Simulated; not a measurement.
## LiF (Griceite): band edges, effective masses and transport

Aim: where do the bands of LiF (Griceite) have their extrema, how heavy are electrons and holes, and what Seebeck coefficient follows?

Method: DFT LDA, scalar-relativistic, plane waves, norm-conserving pseudopotentials.

## (1) Starting point

It takes space group Fm-3m (No. 225, cubic). The conventional cell has a = 4.028 Å, b = 4.028 Å, c = 4.028 Å, α = 90.00°, β = 90.00°, γ = 90.00°. Nearest to Li lie 6 F at 2.01 Å. Nearest to F lie 6 Li at 2.01 Å. Farther neighbours and most contacts between anions are not listed.

## (2) A first look on a coarse mesh

A cheap first run: it tells metal from semiconductor and sets the mesh and the occupations of what follows.

Contents of input.yaml:

```yaml
crystal:
  lattice:
    - [0.0, 2.014, 2.014]
    - [2.014, 0.0, 2.014]
    - [2.014, 2.014, 0.0]
  atoms:
    - { symbol: Li, position: [0.0, 0.0, 0.0] }
    - { symbol: F, position: [0.5, 0.5, 0.5] }
kpoints:
  mp_grid: { grid: [8, 8, 8] }
hamiltonian:
  xc: lda
  pseudopotentials: { kind: nc }
scf:
  occupations: { method: gaussian, width: 0.05 }
output:
  forces: true
  stress: true
  eigenvalues: true
```

The run is started by

```
dft run input.yaml --threads 4 --pin off --max-ram 9216MiB --backend cpu --events-out ev --progress --plain --runs-dir out
```

The log of the run:

```text
Engine: dft, aarch64-unknown-linux-gnu
Pseudopotentials: kind: nc
Pseudopotential: Li, nc, valence charge 3, recommended cutoff 1006.821291 eV (normal), Li.nc.paw (PseudoDojo's, or run here from an input of PseudoDojo's)
Pseudopotential: F, nc, valence charge 7, recommended cutoff 1142.878222 eV (normal), F.nc.paw (PseudoDojo's, or run here from an input of PseudoDojo's)
Functional definition: SPW92
  exchange = slater_x
  correlation = pw_c
Crystal: 2 atoms, lattice volume = 16.338 Å³
Basis set: ecut = 1142.878222 eV, 1459 PW (Γ)
Bands: 9, of which v1, the nominal top of the filled ones, is band 5 counted from 1 (4 counted from 0)
Symmetry: 48 space group operations
Space group: Fm-3m (ITA 225), of the structure as read, at distance tolerance 2.5e-5 Å
k-points: 29 of 512
Non-local potential: Li, projectors of the file, l = 0: 2, l = 1: 2
Non-local potential: F, projectors of the file, l = 0: 2, l = 1: 2, l = 2: 1
Initial density: superposition of atomic densities (chi_scale 0.1, normalization cell, long waves kept (reshape's long-wave potential 0.00 eV rms))
Initial wavefunctions: pseudopotential atomic-orbital guess
Functional: x = slater, c = lda
SCF iter   1: F=—  HF=-866.363970 eV  |F-HF|=—  |Δ(HF+E_count)|=         —  Δρ=7.43e-2  dr2=3.92e-1  ethr=3.10e-3  ⟨swp⟩=5.2  Hψ=2004  notcnv=0
preconditioner: auto → none  [insulator: Δε(μ)=8.291 eV  Ē_g=21.627 eV  σ=0.050 eV  W_gap=1.00  n_scr=0 (ndim 8)  ℏωp=26.0 eV  f_vac=0.000  D(μ)=0.00/eV (n_scr^D=0)  ε∞_Penn≈2.4]
SCF iter   2: F=—  HF=-866.183098 eV  |F-HF|=—  |Δ(HF+E_count)|=   1.81e-1  Δρ=2.99e-2  dr2=7.44e-2  ethr=3.10e-3  ⟨swp⟩=2.0  Hψ=609  notcnv=0
SCF iter   3: F=—  HF=-866.154117 eV  |F-HF|=—  |Δ(HF+E_count)|=   2.90e-2  Δρ=1.31e-2  dr2=1.46e-2  ethr=7.44e-4  ⟨swp⟩=2.4  Hψ=519  notcnv=0
SCF iter   4: F=—  HF=-866.149217 eV  |F-HF|=—  |Δ(HF+E_count)|=   4.90e-3  Δρ=2.46e-3  dr2=1.68e-4  ethr=1.46e-4  ⟨swp⟩=2.8  Hψ=508  notcnv=0
SCF iter   5: F=—  HF=-866.149244 eV  |F-HF|=—  |Δ(HF+E_count)|=   2.63e-5  Δρ=6.33e-5  dr2=2.26e-7  ethr=1.68e-6  ⟨swp⟩=1.3  Hψ=273  notcnv=0
SCF iter   6: F=—  HF=-866.149243 eV  |F-HF|=—  |Δ(HF+E_count)|=   1.13e-7  Δρ=9.13e-6  dr2=4.23e-9  ethr=1.00e-9  ⟨swp⟩=6.4  Hψ=1358  notcnv=0
SCF iter   7: F=-866.149243 eV  HF=-866.149243 eV  |F-HF|=1.23e-11  |Δ(HF+E_count)|=   1.09e-9  Δρ=1.20e-6  dr2=4.00e-11  ethr=4.23e-11  ⟨swp⟩=1.1  Hψ=755  notcnv=0
SCF 1 converged in 7 iterations: F = -866.149243 eV  dr2 = 4.00e-11
SCF converged after 7 iterations
Free energy (F): -866.149243 eV
Harris-Foulkes:  -866.149243 eV  (|F-HF|=1.23e-11)
Internal energy: -866.149243 eV  (E = F + TS)
E sigma→0 (E₀):  -866.149243 eV
Fermi energy:    4.933044 eV
--- Per-component energies (eV) ---
  E_band       = -119.454863
  E_kinetic    = 581.230094
  E_local      = -725.394464  (includes V_loc(G=0)·N_el)
  E_nonlocal   = -196.472878
  E_hartree    = 223.615757
  E_xc         = -191.998065
  E_vxc        = -226.049178  (∫ρ·V_xc dr)
  E_ewald      = -557.129686
  E_smearing   = -0.000000  (= −TS)
  E_closure    = 0.000000  (closes the sum)
  Σ components = -866.149243   (vs F -866.149243, Δ=0.00e0)
--- Forces (eV/Å), atoms counted from 1 ---
  atom   1  Li    -0.00000000     0.00000000    -0.00000000
  atom   2  F      0.00000000    -0.00000000    -0.00000000
  max |Σ_I F_I| component: 6.25e-29 eV/Å
--- Stress (GPa, compression-positive) ---
       -6.640796       0.000000      -0.000000
        0.000000      -6.640796      -0.000000
        0.000000      -0.000000      -6.640796
  P = ⅓ Tr σ = -6.6408 GPa (-66.408 kbar)
--- Band table (eV; the first three rows and the last of 29) ---
  k-point 0: bands = ["-39.1795", "-19.0085", "0.5007", "0.5007", "0.5007", "9.3650", "23.9981", "23.9981", "23.9981"]
  k-point 1: bands = ["-39.1695", "-18.9479", "0.0583", "0.4653", "0.4653", "9.7922", "20.6942", "22.4053", "22.4053"]
  k-point 2: bands = ["-39.1452", "-18.7957", "-0.8906", "0.3826", "0.3826", "10.5741", "18.0643", "20.6277", "20.6277"]
  k-point 28: bands = ["-39.0919", "-18.3088", "-1.6355", "-1.6355", "-0.3042", "15.1702", "15.1702", "17.5560", "19.4546"]
```

It took 0.67 s on 4 threads of Arm Neoverse N1, shared host; peak memory 0.25 GiB.

This step gave:

```
free energy                         : -866.1492 eV
pressure                            : -6.641 GPa
energy per atom                     : -433.0746 eV
volume per atom                     : 8.169 Å³
VBM k                               : 0, 0, 0
CBM k                               : 0, 0, 0
gap on the ground-state mesh        : 8.864 eV
direct gap on the ground-state mesh : 8.864 eV
```

The cell starts stretched (-6.6 GPa), and the mesh shows a gap of 8.86 eV.

## (3) The cell as tabulated

The cell keeps its given size, so that the results do not carry the functional's error in volume. Symmetry or small forces leave the ions in place.

input.yaml, the sections that differ from step 2:

```yaml
kpoints:
  mp_grid: { grid: [10, 10, 10] }
scf:
  occupations: { method: gaussian, width: 0.02 }
output:
  forces: true
  stress: true
  eigenvalues: true
  populations: true
# crystal, hamiltonian: as in step 2
```

The log of the run:

```text
[...]
Crystal: 2 atoms, lattice volume = 16.338 Å³
Basis set: ecut = 1142.878222 eV, 1459 PW (Γ)
Bands: 9, of which v1, the nominal top of the filled ones, is band 5 counted from 1 (4 counted from 0)
Symmetry: 48 space group operations
[...]
k-points: 47 of 1000
[...]
SCF iter   1: F=—  HF=-866.363978 eV  |F-HF|=—  |Δ(HF+E_count)|=         —  Δρ=7.43e-2  dr2=3.92e-1  ethr=3.10e-3  ⟨swp⟩=5.0  Hψ=3327  notcnv=0
[...]
SCF iter   7: F=-866.149244 eV  HF=-866.149244 eV  |F-HF|=1.26e-11  |Δ(HF+E_count)|=   1.02e-9  Δρ=1.21e-6  dr2=4.05e-11  ethr=4.33e-11  ⟨swp⟩=1.0  Hψ=1223  notcnv=0
SCF 1 converged in 7 iterations: F = -866.149244 eV  dr2 = 4.05e-11
SCF converged after 7 iterations
Free energy (F): -866.149244 eV
[...]
Internal energy: -866.149244 eV  (E = F + TS)
E sigma→0 (E₀):  -866.149244 eV
Fermi energy:    4.932914 eV
[...]
--- Stress (GPa, compression-positive) ---
       -6.640801       0.000000       0.000000
       -0.000000      -6.640801      -0.000000
        0.000000       0.000000      -6.640801
  P = ⅓ Tr σ = -6.6408 GPa (-66.408 kbar)
--- Band table (eV; the first three rows and the last of 47) ---
[...]
--- Löwdin populations: 2 sites ---
  site symbol       q [e]
     0     Li      2.2251
     1      F      7.7127
  spilling = 0.006220 (of n_electrons = 10.000000)
```

Elapsed: 1.1 s, on 4 threads; peak memory 0.28 GiB; 4 s of CPU time.

At this level the gap is 8.86 eV on the k-mesh of the self-consistent run, which can miss the band edges.

## (4) Bands over the whole zone

A mesh of 22×22×22 points at fixed density shows where the extrema lie and feeds the interpolation.

input.yaml, the sections that differ from step 3:

```yaml
kpoints:
  mp_grid: { grid: [10, 10, 10] }
  band_path:
    path:
      - [[0.0, 0.0, 0.0], [0.5, 0.0, 0.5], [0.625, 0.25, 0.625]]
      - [[0.375, 0.375, 0.75], [0.0, 0.0, 0.0], [0.5, 0.5, 0.5], [0.5, 0.25, 0.75], [0.5, 0.0, 0.5]]
    npoints: 8
scf:
  occupations: { method: gaussian, width: 0.01 }
  n_extra_bands: 8
output:
  eigenvalues: true
  boltztrap: { nscf_kmesh: [22, 22, 22] }
checkpoint:
  read: start.run
  write: ck
  compress: false
  write_wavefunctions: false
  write_every: 100000
# crystal, hamiltonian: as in step 3
```

The log of the run:

```text
[...]
Crystal: 2 atoms, lattice volume = 16.338 Å³
Basis set: ecut = 1142.878222 eV, 1459 PW (Γ)
Bands: 13, of which v1, the nominal top of the filled ones, is band 5 counted from 1 (4 counted from 0)
Symmetry: 48 space group operations
[...]
k-points: 47 of 1000
[...]
Stability of the state it starts from, as read at its close in the unpolarized treatment: not read negative (Ritz values of 1 − χ₀K, real part plus size of imaginary part, from 0.99 to 1.1, by its mixing steps under the symmetry group of the SCF that read it)
[...]
iter 1 solved again at ethr=1.24e-9 eV; its pass at ethr=3.10e-3 eV (dr2=1.24e-7 eV) is discarded
[...]
SCF iter   2: F=-866.149244 eV  HF=-866.149244 eV  |F-HF|=1.82e-12  |Δ(HF+E_count)|=  1.40e-10  Δρ=6.21e-7  dr2=8.50e-12  ethr=1.00e-12  ⟨swp⟩=4.1  Hψ=1733  notcnv=0
SCF 1 converged in 2 iterations: F = -866.149244 eV  dr2 = 8.50e-12
NSCF: frozen V_eff on 50 k-points
[...]
SCF converged after 2 iterations
Free energy (F): -866.149244 eV
[...]
Internal energy: -866.149244 eV  (E = F + TS)
E sigma→0 (E₀):  -866.149244 eV
Fermi energy:    4.932892 eV
[...]
--- Band table (eV; the first three rows and the last of 47) ---
  k-point 0: bands = [... 1 lower, -19.0085, 0.5007, 0.5007, 0.5007, 9.3650, 23.9981, 23.9981, 23.9981, ... 4 higher]
  k-point 1: bands = [... 1 lower, -18.9691, 0.2081, 0.4776, 0.4776, 9.6503, 21.3864, 22.7837, 22.7837, ... 4 higher]
  k-point 2: bands = [... 1 lower, -18.8632, -0.4927, 0.4183, 0.4183, 10.2778, 18.9285, 21.2951, 21.2951, ... 4 higher]
  k-point 46: bands = [... 1 lower, -18.3059, -1.9450, -1.3110, -0.3254, 15.0487, 15.3668, 17.5735, 19.5243, ... 4 higher]
```

Run time: 4.7 s. Hardware: 4 threads; peak memory 0.35 GiB; 18 s of CPU time.

Electronic bands along the path, in eV, zero at the Fermi level of the run; v1 is the highest filled band, c1 the lowest empty one:

```
    point     v3     v2     v1     c1
        Γ  -4.43  -4.43  -4.43   4.43
  halfway  -5.89  -4.95  -4.95   6.71
        X  -7.52  -5.46  -5.46  10.00
  halfway  -7.39  -5.64  -5.38  10.01
        U  -7.00  -6.03  -5.18   9.68
jump to K  -7.00  -6.03  -5.18   9.68
  halfway  -5.96  -5.21  -4.52   6.37
        Γ  -4.43  -4.43  -4.43   4.43
  halfway  -5.82  -4.55  -4.55   5.64
        L  -6.99  -4.66  -4.66   6.00
  halfway  -6.81  -5.69  -4.92   7.74
        W  -6.57  -6.57  -5.24  10.24
  halfway  -7.26  -5.80  -5.35  10.03
        X  -7.52  -5.46  -5.46  10.00
```

The electronic bands as a text plot (rows in eV):

```
    9.9 |          ++++++++                              ++++++++
    9.1 |         +                                     +
    8.4 |                  +                           +
    7.6 |       ++          ++                        +
    6.9 |     ++              ++                     +
    6.2 |                       +            ++++++++
    5.4 |    +                   ++++      ++
    4.7 |++++                        ++++++
    3.9 |
    3.2 |
    2.5 |
    1.7 |
    1.0 |
    0.2 |
   -0.5 |
   -1.2 |
   -2.0 |
   -2.7 |
   -3.5 |
   -4.2 |**                     *************
   -4.9 |  *******       *************   **  ****************
   -5.7 |    ***  *********   *****        **        **      ****
   -6.4 |       **         *****             ***       ******
   -7.2 |         *********                     *******     *****
         Γ           X  U|K            Γ         L        W     X
```

On this path the gap is nearly direct (within 0.01 eV), 8.86 eV, with the valence top between K and Γ and the conduction bottom at Γ.

## (5) Locating the extrema

An extremum need not lie on a mesh point. Small steps around each candidate give slope and curvature, and a Newton step moves towards the true extremum.

input.yaml, the sections that differ from step 4:

```yaml
kpoints:
  mp_grid: { grid: [10, 10, 10] }
output:
  eigenvalues: true
  eigenstates:
    kpoints:
      - [0.0, 0.045454545, -0.045454545]
      - [0.0, 0.065136941, -0.02577215]
      - [0.019682396, 0.045454545, -0.02577215]
      - [0.019682396, 0.065136941, -0.045454545]
      - [0.013917555, 0.059372101, -0.017619435]
      - [-0.013917555, 0.059372101, -0.045454545]
      - [0.013917555, 0.073289656, -0.03153699]
      - [-0.013917555, 0.045454545, -0.03153699]
      - [0.027835111, 0.059372101, -0.03153699]
      - [0.0, 0.03153699, -0.03153699]
      - [0.0, 0.02577215, -0.065136941]
      - [-0.019682396, 0.045454545, -0.065136941]
      - [-0.019682396, 0.02577215, -0.045454545]
      - [-0.013917555, 0.03153699, -0.073289656]
      - [0.013917555, 0.03153699, -0.045454545]
      - [-0.013917555, 0.017619435, -0.059372101]
      - [0.013917555, 0.045454545, -0.059372101]
      - [-0.027835111, 0.03153699, -0.059372101]
      - [0.0, 0.059372101, -0.059372101]
# crystal, hamiltonian, scf, checkpoint: as in step 4
```

The log of the run:

```text
[...]
Crystal: 2 atoms, lattice volume = 16.338 Å³
Basis set: ecut = 1142.878222 eV, 1459 PW (Γ)
Bands: 13, of which v1, the nominal top of the filled ones, is band 5 counted from 1 (4 counted from 0)
Symmetry: 48 space group operations
[...]
k-points: 47 of 1000
[...]
SCF iter   2: F=-866.149244 eV  HF=-866.149244 eV  |F-HF|=1.82e-12  |Δ(HF+E_count)|=  1.40e-10  Δρ=6.21e-7  dr2=8.50e-12  ethr=1.00e-12  ⟨swp⟩=4.1  Hψ=1733  notcnv=0
SCF 1 converged in 2 iterations: F = -866.149244 eV  dr2 = 8.50e-12
[...]
SCF converged after 2 iterations
Free energy (F): -866.149244 eV
[...]
Internal energy: -866.149244 eV  (E = F + TS)
E sigma→0 (E₀):  -866.149244 eV
Fermi energy:    4.932892 eV
[...]
--- Band table (eV; the first three rows and the last of 47) ---
  k-point 0: bands = [... 1 lower, -19.0085, 0.5007, 0.5007, 0.5007, 9.3650, 23.9981, 23.9981, 23.9981, ... 4 higher]
  k-point 1: bands = [... 1 lower, -18.9691, 0.2081, 0.4776, 0.4776, 9.6503, 21.3864, 22.7837, 22.7837, ... 4 higher]
  k-point 2: bands = [... 1 lower, -18.8632, -0.4927, 0.4183, 0.4183, 10.2778, 18.9285, 21.2951, 21.2951, ... 4 higher]
  k-point 46: bands = [... 1 lower, -18.3059, -1.9450, -1.3110, -0.3254, 15.0487, 15.3668, 17.5735, 19.5243, ... 4 higher]
```

Run time: 1.2 s. Hardware: 4 threads; peak memory 0.27 GiB; 4 s of CPU time.

## (6) Locating the extrema

input.yaml, the sections that differ from step 5:

```yaml
output:
  eigenvalues: true
  eigenstates:
    kpoints:
      - [0.0, 0.050496889, -0.050496889]
      - [0.0, 0.057057688, -0.043936091]
      - [0.006560799, 0.050496889, -0.043936091]
      - [0.006560799, 0.057057688, -0.050496889]
      - [0.004639185, 0.055136074, -0.041218519]
      - [-0.004639185, 0.055136074, -0.050496889]
      - [0.004639185, 0.059775259, -0.045857704]
      - [-0.004639185, 0.050496889, -0.045857704]
      - [0.00927837, 0.055136074, -0.045857704]
      - [0.0, 0.045857704, -0.045857704]
      - [0.0, 0.043936091, -0.057057688]
      - [-0.006560799, 0.050496889, -0.057057688]
      - [-0.006560799, 0.043936091, -0.050496889]
      - [-0.004639185, 0.045857704, -0.059775259]
      - [0.004639185, 0.045857704, -0.050496889]
      - [-0.004639185, 0.041218519, -0.055136074]
      - [0.004639185, 0.050496889, -0.055136074]
      - [-0.00927837, 0.045857704, -0.055136074]
      - [0.0, 0.055136074, -0.055136074]
# crystal, kpoints, hamiltonian, scf, checkpoint: as in step 5
```

The log of the run:

```text
[...]
Crystal: 2 atoms, lattice volume = 16.338 Å³
Basis set: ecut = 1142.878222 eV, 1459 PW (Γ)
Bands: 13, of which v1, the nominal top of the filled ones, is band 5 counted from 1 (4 counted from 0)
Symmetry: 48 space group operations
[...]
k-points: 47 of 1000
[...]
--- Band table (eV; the first three rows and the last of 47) ---
  k-point 0: bands = [... 1 lower, -19.0085, 0.5007, 0.5007, 0.5007, 9.3650, 23.9981, 23.9981, 23.9981, ... 4 higher]
  k-point 1: bands = [... 1 lower, -18.9691, 0.2081, 0.4776, 0.4776, 9.6503, 21.3864, 22.7837, 22.7837, ... 4 higher]
  k-point 2: bands = [... 1 lower, -18.8632, -0.4927, 0.4183, 0.4183, 10.2778, 18.9285, 21.2951, 21.2951, ... 4 higher]
  k-point 46: bands = [... 1 lower, -18.3059, -1.9450, -1.3110, -0.3254, 15.0487, 15.3668, 17.5735, 19.5243, ... 4 higher]
[key lines of the parts left out:]
SCF converged after 2 iterations
Free energy (F): -866.149244 eV
Fermi energy:    4.932892 eV
```

The job ended after 1.2 s (4 threads; peak memory 0.27 GiB).

## (7) Effective masses

The curvature is taken from levels at small steps around each extremum, in 13 directions and at two step lengths.

input.yaml, the sections that differ from step 6:

```yaml
output:
  eigenvalues: true
  eigenstates:
    kpoints:
      - [0.0, 0.0, 0.0]
      - [0.0, 0.002564304, 0.002564304]
      - [0.002564304, 0.0, 0.002564304]
      - [0.002564304, 0.002564304, 0.0]
      - [0.001813237, 0.001813237, 0.003626474]
      - [-0.001813237, 0.001813237, 0.0]
      - [0.001813237, 0.003626474, 0.001813237]
      - [-0.001813237, 0.0, 0.001813237]
      [... 98 more points cut here ...]
# crystal, kpoints, hamiltonian, scf, checkpoint: as in step 6
```

The log of the run:

```text
[...]
Crystal: 2 atoms, lattice volume = 16.338 Å³
Basis set: ecut = 1142.878222 eV, 1459 PW (Γ)
Bands: 13, of which v1, the nominal top of the filled ones, is band 5 counted from 1 (4 counted from 0)
Symmetry: 48 space group operations
[...]
k-points: 47 of 1000
[...]
SCF iter   2: F=-866.149244 eV  HF=-866.149244 eV  |F-HF|=1.82e-12  |Δ(HF+E_count)|=  1.40e-10  Δρ=6.21e-7  dr2=8.50e-12  ethr=1.00e-12  ⟨swp⟩=4.1  Hψ=1733  notcnv=0
SCF 1 converged in 2 iterations: F = -866.149244 eV  dr2 = 8.50e-12
[...]
SCF converged after 2 iterations
Free energy (F): -866.149244 eV
[...]
Internal energy: -866.149244 eV  (E = F + TS)
E sigma→0 (E₀):  -866.149244 eV
Fermi energy:    4.932892 eV
[...]
--- Band table (eV; the first three rows and the last of 47) ---
  k-point 0: bands = [... 1 lower, -19.0085, 0.5007, 0.5007, 0.5007, 9.3650, 23.9981, 23.9981, 23.9981, ... 4 higher]
  k-point 1: bands = [... 1 lower, -18.9691, 0.2081, 0.4776, 0.4776, 9.6503, 21.3864, 22.7837, 22.7837, ... 4 higher]
  k-point 2: bands = [... 1 lower, -18.8632, -0.4927, 0.4183, 0.4183, 10.2778, 18.9285, 21.2951, 21.2951, ... 4 higher]
  k-point 46: bands = [... 1 lower, -18.3059, -1.9450, -1.3110, -0.3254, 15.0487, 15.3668, 17.5735, 19.5243, ... 4 higher]
```

It took 2 s on 4 threads; peak memory 0.27 GiB; 7.4 s of CPU time.

Numbers from this step:

```
gap                             : 8.863 eV
least direct gap at the extrema : 8.864 eV
```

Principal masses from central differences at 0.008 and 0.03 1/Å; none where several bands meet, where no mass tensor could be fitted or where the gap at the point is too small for a parabola. Band extrema:

```
      band     point  k1      k2       k3  valleys in the zone  degeneracy  E - E_VBM (eV)  direct gap there (eV)  m1 (m_e)  m2 (m_e)  m3 (m_e)  DOS mass of one valley (m_e)  conductivity mass (m_e)  non-parabolicity (1/eV)
conduction         Γ   0       0        0                    1           1           8.863                  8.864     0.903     0.903     0.903                         0.903                    0.903                        -
   valence  Γ-K 0.15   0  0.0556  -0.0556                   12           1               0                  9.105      1.19       3.8      62.5                          6.56                     2.68                        -
```

Cartesian directions of the cell. Directional masses, by row:

```
      band     point  branch from the edge  offset from the edge (eV)  m along 100 (m_e)  m along 010 (m_e)  m along 001 (m_e)  m along 110 (m_e)  m along 101 (m_e)  m along 011 (m_e)  m along 111 (m_e)
conduction         Γ                     1                          0              0.902              0.902              0.902              0.903              0.903              0.903              0.903
   valence  Γ-K 0.15                     1                          0               3.78               2.33               2.33               2.89               2.89               1.19               1.54
   valence  Γ-K 0.15                     2                     0.0673                  -               3.63               3.63                  -                  -               3.96                  -
```

The band alignment (eV, zero at the valence-band maximum):

```
                  energy (eV)
    conduction Γ         8.86
valence Γ-K 0.15         0.00
valence Γ-K 0.15        -0.07
```

The refined gap is 8.863 eV, within a few meV of the value on the ground-state mesh.

(Continued in part 2 of 2.)

[Launcher and loader lines and one remark on files are left out of these logs.]

[Logs are printed without paths, hosts, clocks, repeated set-up lines and the standing remarks that a program may print on its own settings, such as how far it seeks lower states.]

[Hosts, paths, dates, database ids (printed as entryN), source tags and the programs' standing remarks are cut or masked in the printed files.]
